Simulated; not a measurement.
**Grüneisen parameters and expansion of Be2C (Fm-3m)**

Aim: how the vibrations of Be2C shift with volume, and the expansion that follows.

Measurements to reproduce:
- heat capacity C_P per formula unit 43.3 J/mol/K near room temperature (given in “High-Throughput Prediction of Finite-Temperature Properties using the Quasi-Harmonic Approximation”, 2016, arXiv:1603.06924)

Main program and level: unnamed code; DFT PBE, scalar-relativistic, plane waves, PAW.

The database entry behind the starting cell differs from later determinations by our own check (0.1 to 0.3 % short, probably kX units), so it need not match the best structure at ambient conditions.

**1. Starting point**

Symmetry: Fm-3m, No. 225, cubic system. The conventional cell has a = 4.330 Å, b = 4.330 Å, c = 4.330 Å, α = 90.00°, β = 90.00°, γ = 90.00°. Nearest to Be lie 4 C at 1.87 Å. Nearest to C lie 8 Be at 1.87 Å. Farther neighbours are not listed.

**2. Probe on a coarse mesh**

Before spending time, one coarse run tells the gap and the pressure of the starting cell.

File input.yaml:

```yaml
crystal:
  lattice:
    - [0.0, 2.165, 2.165]
    - [2.165, 0.0, 2.165]
    - [2.165, 2.165, 0.0]
  atoms:
    - { symbol: Be, position: [0.25, 0.25, 0.25] }
    - { symbol: Be, position: [0.75, 0.75, 0.75] }
    - { symbol: C, position: [0.0, 0.0, 0.0] }
kpoints:
  mp_grid: { grid: [8, 8, 8] }
hamiltonian:
  xc: pbe
scf:
  occupations: { method: gaussian, width: 0.1 }
output:
  forces: true
  stress: true
  eigenvalues: true
```

The run is started by

```console
$ dft run input.yaml --threads 4 --pin off --max-ram 8192MiB --backend cpu --events-out ev --progress --plain --runs-dir out
```

Numbers of over 12 decimals in the logs are rounded to 6 here.

The program printed:

```text
Engine: dft, aarch64-unknown-linux-gnu
Pseudopotentials: kind: paw
Pseudopotential: Be, paw, valence charge 2, recommended cutoff 420 eV (normal), Be.paw
Pseudopotential: C, paw, valence charge 4, recommended cutoff 420 eV (normal), C.paw
Functional definition: PBE
  parameter kappa = 0.804
  parameter beta = 0.066725
  exchange = pbe_x(kappa = kappa, mu = beta*pi^2/3)
  correlation = pbe_c(beta = beta)
Crystal: 3 atoms, lattice volume = 20.296 Å³
Basis set: ecut = 420 eV, 411 PW (Γ), exchange–correlation on 48×48×48 points (8 copies of the dense FFT grid, shifted against one another)
Bands: 8, of which v1, the nominal top of the filled ones, is band 4 counted from 1 (3 counted from 0)
Symmetry: 48 space group operations
Space group: Fm-3m (ITA 225), of the structure as read, at distance tolerance 2.7e-5 Å
k-points: 29 of 512
Non-local potential: Be, projectors of the file, l = 0: 2, l = 1: 2, l = 2: 1
Non-local potential: C, projectors of the file, l = 0: 2, l = 1: 2, l = 2: 1
PAW form: soft (Blöchl's): semilocal exchange-correlation on the pseudo side does not see the compensation charge
PAW one-centre angular grid: Be, 110 points (default); XC on 64 Gauss nodes
PAW one-centre angular grid: C, 110 points (default); XC on 64 Gauss nodes
Initial density: superposition of atomic densities (neutral atoms: chi_scale 0, normalization atom), corrected by the library's trained network
Initial wavefunctions: pseudopotential atomic-orbital guess
Functional: x = pbe(κ = 0.804, μ = 0.219515), c = pbe(β = 0.066725)
SCF iter   1: F=—  HF=-437.171642 eV  |F-HF|=—  |Δ(HF+E_count)|=         —  Δρ=6.53e-4  dr2=1.76e-5  ethr=1.77e-3  ⟨swp⟩=5.1  Hψ=1698  notcnv=0
preconditioner: auto → none  [insulator: Δε(μ)=1.169 eV  Ē_g=13.909 eV  σ=0.100 eV  W_gap=1.00  n_scr=0 (ndim 8)  ℏωp=23.3 eV  f_vac=0.000  D(μ)=0.00/eV (n_scr^D=0)  ε∞_Penn≈3.8]
SCF iter   2: F=—  HF=-437.171869 eV  |F-HF|=—  |Δ(HF+E_count)|=   2.27e-4  Δρ=3.32e-4  dr2=4.85e-6  ethr=2.19e-7  ⟨swp⟩=2.3  Hψ=592  notcnv=0
SCF iter   3: F=—  HF=-437.171848 eV  |F-HF|=—  |Δ(HF+E_count)|=   2.11e-5  Δρ=1.31e-4  dr2=3.79e-6  ethr=6.06e-8  ⟨swp⟩=2.0  Hψ=348  notcnv=0
SCF iter   4: F=—  HF=-437.171847 eV  |F-HF|=—  |Δ(HF+E_count)|=   1.14e-6  Δρ=3.02e-5  dr2=1.86e-7  ethr=4.74e-8  ⟨swp⟩=2.3  Hψ=325  notcnv=0
iter 5 did not close the SCF: its close was put off for the readings that it lacked (scf_convergence_deferred on its scf_iter line)
SCF iter   5: F=-437.171847 eV  HF=-437.171847 eV  |F-HF|=1.43e-9  |Δ(HF+E_count)|=   4.14e-8  Δρ=4.14e-6  dr2=3.08e-9  ethr=2.33e-9  ⟨swp⟩=2.3  Hψ=331  notcnv=0
SCF iter   6: F=-437.171847 eV  HF=-437.171847 eV  |F-HF|=4.90e-11  |Δ(HF+E_count)|=  1.66e-10  Δρ=6.89e-7  dr2=8.72e-11  ethr=3.85e-11  ⟨swp⟩=1.2  Hψ=697  notcnv=0
SCF 1 converged in 6 iterations: F = -437.171847 eV  dr2 = 8.72e-11
  greatest PAW one-centre occupation: 0.622 electrons in one spin orbital (limit 2), on the C atom at site 2 (counted from 0), in its partial waves of l = 0
SCF converged after 6 iterations
Free energy (F): -437.171847 eV
Harris-Foulkes:  -437.171847 eV  (|F-HF|=4.90e-11)
Internal energy: -437.171847 eV  (E = F + TS)
E sigma→0 (E₀):  -437.171847 eV
Fermi energy:    10.164213 eV
--- Per-component energies (eV) ---
  E_band       = 25.181978
  E_kinetic    = 135.252539
  E_local      = -87.389046  (includes V_loc(G=0)·N_el)
  E_nonlocal   = 35.287996
  E_hartree    = 27.469318
  E_xc         = -89.287489
  E_vxc        = -103.426602  (∫ρ·V_xc dr)
  E_paw        = -218.372787  (= ΣΔE_a)
  E_vpaw       = -9.481631  (= ΣTr[D̂ρ^β])
  E_aug_tail   = 0.000007  (compensation charges beyond the density's cutoff)
  E_ewald      = -240.132385
  E_smearing   = -0.000000  (= −TS)
  E_closure    = 0.000000  (closes the sum)
  Σ components = -437.171847   (vs F -437.171847, Δ=0.00e0)
--- Forces (eV/Å), atoms counted from 1 ---
  atom   1  Be    -0.00000000    -0.00000000    -0.00000000
  atom   2  Be     0.00000000    -0.00000000     0.00000000
  atom   3  C     -0.00000000     0.00000000    -0.00000000
  max |Σ_I F_I| component: 5.55e-17 eV/Å
--- Stress (GPa, compression-positive) ---
       -0.226416       0.000000      -0.000000
        0.000000      -0.226416      -0.000000
        0.000000       0.000000      -0.226416
  P = ⅓ Tr σ = -0.2264 GPa (-2.264 kbar)
--- Band table (eV; the first three rows and the last of 29) ---
  k-point 0: bands = ["-5.4482", "9.5791", "9.5791", "9.5791", "13.7140", "13.7140", "13.7140", "16.3200"]
  k-point 1: bands = ["-5.1996", "7.7035", "9.1372", "9.1372", "14.3554", "14.3554", "14.8055", "16.9175"]
  k-point 2: bands = ["-4.4713", "4.7545", "8.4151", "8.4151", "15.0678", "15.0678", "15.7486", "18.1978"]
  k-point 28: bands = ["-1.5159", "3.3300", "3.6801", "3.6801", "15.2994", "17.7125", "19.1040", "19.1040"]
```

Run time: 0.27 s. Hardware: 4 threads of Arm Neoverse V1, shared host; peak memory 0.25 GiB; 0.69 s of CPU time.

Numbers from this step:

| Quantity | Value |
| --- | --- |
| pressure | -0.2264 GPa |
| gap on the k-mesh | 1.170 eV |
| volume per atom | 6.765 Å³ |

The start is under -0.23 GPa at this level and looks like an insulator or semiconductor on this mesh.

**3. Relaxation**

The vibrations must be taken about the equilibrium of this functional, not about the starting cell, so the structure is relaxed.

input.yaml, the sections that differ from step 2:

```yaml
kpoints:
  mp_grid: { grid: [12, 12, 12] }
scf:
  occupations: { method: gaussian, width: 0.02 }
relax:
  adjacent_minimum: "off"
  f_tol: 0.005
  max_steps: 80
  cell: { stress_tol: 0.05 }
# crystal, hamiltonian, output: as in step 2
```

The program printed:

```text
[...]
Crystal: 3 atoms, lattice volume = 20.296 Å³
Basis set: ecut = 420 eV, 411 PW (Γ), exchange–correlation on 48×48×48 points (8 copies of the dense FFT grid, shifted against one another)
Bands: 8, of which v1, the nominal top of the filled ones, is band 4 counted from 1 (3 counted from 0)
Symmetry: 48 space group operations
[...]
k-points: 72 of 1728
[...]
SCF iter   1: F=—  HF=-437.172161 eV  |F-HF|=—  |Δ(HF+E_count)|=         —  Δρ=6.55e-4  dr2=1.90e-5  ethr=1.77e-3  ⟨swp⟩=6.0  Hψ=4322  notcnv=0
[...]
SCF iter   6: F=-437.172357 eV  HF=-437.172357 eV  |F-HF|=1.71e-10  |Δ(HF+E_count)|=  9.17e-10  Δρ=1.19e-6  dr2=2.74e-10  ethr=7.36e-11  ⟨swp⟩=1.2  Hψ=1733  notcnv=0
SCF 1 converged in 6 iterations: F = -437.172357 eV  dr2 = 2.74e-10
[...]
relax step   1: F+E_penalty+E_count = -437.17235686 eV  Δ(F+E_penalty+E_count) = +0.000e0 eV  max|allowed force component| = 3.701e-17 eV/Å  Δτ_max = 0.0000 Å  P = -0.216 GPa  Ω = 20.296 Å³  (6 SCF iters, dr2 threshold 1.00e-7 eV, accepted)
Crystal: 3 atoms, lattice volume = 20.286 Å³
[...]
iter 1 solved again at ethr=1.73e-8 eV; its pass at ethr=3.10e-3 eV (dr2=1.38e-6 eV) is discarded
[...]
SCF iter   2: F=-437.172384 eV  HF=-437.172384 eV  |F-HF|=4.41e-8  |Δ(HF+E_count)|=   3.29e-5  Δρ=2.22e-5  dr2=8.53e-8  ethr=1.46e-9  ⟨swp⟩=2.7  Hψ=2123  notcnv=0
SCF 2 converged in 2 iterations: F = -437.172384 eV  dr2 = 8.53e-8
relax step   2: F+E_penalty+E_count = -437.17238428 eV  Δ(F+E_penalty+E_count) = -2.742e-5 eV  max|allowed force component| = 1.411e-16 eV/Å  Δτ_max = 0.0000 Å  P = -0.117 GPa  Ω = 20.286 Å³  energy of the carried Pulay correction = +1.720e-5 eV  (2 SCF iters, dr2 threshold 1.17e-7 eV, accepted)
Crystal: 3 atoms, lattice volume = 20.274 Å³
[...]
SCF iter   3: F=-437.172409 eV  HF=-437.172409 eV  |F-HF|=2.77e-9  |Δ(HF+E_count)|=   2.32e-8  Δρ=1.19e-5  dr2=3.01e-8  ethr=4.24e-10  ⟨swp⟩=4.0  Hψ=1692  notcnv=0
SCF 3 converged in 3 iterations: F = -437.172409 eV  dr2 = 3.01e-8
relax step   3: F+E_penalty+E_count = -437.17240869 eV  Δ(F+E_penalty+E_count) = -2.441e-5 eV  max|allowed force component| = 8.943e-17 eV/Å  Δτ_max = 0.0000 Å  P = -0.002 GPa  Ω = 20.274 Å³  energy of the carried Pulay correction = +3.733e-5 eV  (3 SCF iters, dr2 threshold 3.39e-8 eV, accepted)
[...]
SCF iter   4: F=-437.172409 eV  HF=-437.172409 eV  |F-HF|=2.90e-12  |Δ(HF+E_count)|=  5.99e-10  Δρ=2.79e-7  dr2=1.14e-11  ethr=1.00e-12  ⟨swp⟩=4.1  Hψ=2475  notcnv=0
SCF 4 converged in 4 iterations: F = -437.172409 eV  dr2 = 1.14e-11
relax step   4: F+E_penalty+E_count = -437.17240869 eV  Δ(F+E_penalty+E_count) = -1.857e-9 eV  max|allowed force component| = 1.326e-16 eV/Å  Δτ_max = 0.0000 Å  P = -0.004 GPa  Ω = 20.274 Å³  stress off target by 3.55e-3 GPa  SCF on the basis re-selected at this cell (its energy is not comparable with the rows above)  (4 SCF iters)
basis re-selected at this cell: Δ(F+E_penalty+E_count) = -1.857e-9 eV, ΔP = -0.002 GPa vs the last step (what re-selecting the basis moved, of the pressure what is left beyond the Pulay correction that the steps carried, after the strain that the cell walked since its last selection, with what the two solves' SCF thresholds leave and, on support functions, any second-order correction that the steps lacked; it is no m [...]
SCF converged after 4 iterations
Free energy (F): -437.172409 eV
[...]
Internal energy: -437.172409 eV  (E = F + TS)
E sigma→0 (E₀):  -437.172409 eV
Fermi energy:    10.176358 eV
[...]
--- Stress (GPa, compression-positive) ---
       -0.003552      -0.000000      -0.000000
       -0.000000      -0.003552      -0.000000
       -0.000000      -0.000000      -0.003552
  P = ⅓ Tr σ = -0.0036 GPa (-0.036 kbar)
--- Band table (eV; the first three rows and the last of 72) ---
[...]
--- Relaxed structure (3 steps of the walk, 3 accepted, 1 SCFs on fresh bases) ---
  F+E_penalty+E_count = -437.17240869 eV   max|allowed force component| = 1.326e-16 eV/Å   (the final SCF, on the basis selected at the relaxed cell)
  cell:  # Å, volume = 20.2743 Å³
    - [0, 2.164240, 2.164240]
    - [2.164240, 0, 2.164240]
    - [2.164240, 2.164240, 0]
  atoms:
    - { symbol: Be, position: [0.25, 0.25, 0.25] }
    - { symbol: Be, position: [0.75, 0.75, 0.75] }
    - { symbol: C, position: [0, 0, 0] }
```

The job ended after 1.4 s (4 threads; peak memory 0.29 GiB; 4.6 s of CPU time).

Little changed from the start: no atom moved by 0.005 Å and no cell edge by 0.1 %.

Numbers from this step:

| Item | Value |
| --- | --- |
| pressure | -0.003552 GPa |
| gap on the k-mesh | 1.171 eV |
| volume per atom | 6.758 Å³ |

**4. Relaxing to small residual forces and stress**

The relaxation is repeated with tighter thresholds on force and stress, since phonons are sensitive to what is left; a change of mesh or smearing in the input moves the cell too.

input.yaml, the sections that differ from step 3:

```yaml
crystal:
  lattice:
    - [0.0, 2.1642401189, 2.1642401189]
    - [2.1642401189, 0.0, 2.1642401189]
    - [2.1642401189, 2.1642401189, 0.0]
  atoms:
    - { symbol: Be, position: [0.25, 0.25, 0.25] }
    - { symbol: Be, position: [0.75, 0.75, 0.75] }
    - { symbol: C, position: [0.0, 0.0, 0.0] }
scf:
  occupations: { method: fixed }
relax:
  adjacent_minimum: "off"
  f_tol: 0.001
  max_steps: 60
  cell: { stress_tol: 0.01 }
# kpoints, hamiltonian, output: as in step 3
```

The program printed:

```text
[...]
Crystal: 3 atoms, lattice volume = 20.274 Å³
Basis set: ecut = 420 eV, 411 PW (Γ), exchange–correlation on 48×48×48 points (8 copies of the dense FFT grid, shifted against one another)
Bands: 8, of which v1, the nominal top of the filled ones, is band 4 counted from 1 (3 counted from 0)
Symmetry: 48 space group operations
[...]
k-points: 72 of 1728
[...]
--- Band table (eV; the first three rows and the last of 72) ---
[...]
--- Relaxed structure (1 steps of the walk, 1 accepted, 1 SCFs on fresh bases) ---
[...]
cell:  # Å, volume = 20.2743 Å³
    - [0.0, 2.1642401189, 2.1642401189]
    - [2.1642401189, 0.0, 2.1642401189]
    - [2.1642401189, 2.1642401189, 0.0]
  atoms:
    - { symbol: Be, position: [0.25, 0.25, 0.25] }
    - { symbol: Be, position: [0.75, 0.75, 0.75] }
    - { symbol: C, position: [0.0, 0.0, 0.0] }
[key lines of the parts left out:]
SCF converged after 4 iterations
Free energy (F): -437.172409 eV
Fermi energy:    9.590878 eV
P = ⅓ Tr σ = -0.0036 GPa (-0.036 kbar)
```

Run time: 0.82 s. Hardware: 4 threads; peak memory 0.28 GiB; 2.6 s of CPU time.

Little changed from the start: no atom moved by 0.005 Å and no cell edge by 0.1 %.

This step gave:

| Quantity | Value |
| --- | --- |
| pressure | -0.003561 GPa |

The residual pressure is -0.0036 GPa, small enough for phonons.

[end of part 1 of 4]

[Logs are printed without paths, hosts, clocks, repeated set-up lines and the standing remarks that a program may print on its own settings, such as how far it seeks lower states.]

[Hosts, paths, dates, database ids (printed as entryN), source tags and the programs' standing remarks are cut or masked in the printed files.]

[A step with changed settings may run another functional than the one named; its input shows which.]

[Of the runs on displaced cells, only some may be shown.]
